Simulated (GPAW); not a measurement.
Planning a run of GPAW 26.7.0 on LiNbO3 (R3c). The input:

```python
import json
import numpy as np
from gpaw.mpi import world
from gpaw.response.g0w0 import G0W0

gw = G0W0('full.gpw',
    filename='gw',
    kpts=[0, 9],
    bands=(30, 34),
    ecut=50,
    nbands=85,
    integrate_gamma='reciprocal',
    ppa=True)
gw.calculate()
res = {mode: {k: v for k, v in r.items() if k != 'sigma_eskwn'}
       for mode, r in gw.all_results.items()}

if world.rank == 0:
    with open('result.json', 'w') as f:
        json.dump(res, f, default=lambda x: x.tolist())
```

```sh
mpirun -n 4 gpaw python run.py
```

The stored states that it reads are on a 4×4×4 mesh. The structure is trigonal, space group R3c (No. 161). The conventional cell has a = 5.152 Å, b = 5.152 Å, c = 13.869 Å, α = 90.00°, β = 90.00°, γ = 120.00°. Nearest to Li lie 6 O at 2.07 to 2.24 Å. Nearest to Nb lie 6 O at 1.88 to 2.13 Å. Nearest to O lie 2 Nb at 1.88 to 2.13 Å and 2 Li at 2.07 to 2.24 Å. Farther neighbours and most contacts between anions are not listed.

How long will it take on 4 MPI ranks of Arm Neoverse V1, shared host, and how much memory?

It took 2.1 min; on shared hardware allow 62 s to 4.1 min. Peak host memory was 2.4 GiB.

The screening grows as filled bands × empty bands × pairs of k points, times the square of the screening basis for the matrix.

[Paths, hosts, dates, memory and timing lines, banners, echoed tables and standing remarks are left out of the program output.]

[Logs are printed without paths, hosts, clocks, repeated set-up lines and the standing remarks that a program may print on its own settings, such as how far it seeks lower states.]

[Runs of the session that timed out or met a known fault of the program may be left out.]

[Hosts, paths, dates, database ids (printed as entryN), source tags and the programs' standing remarks are cut or masked in the printed files.]
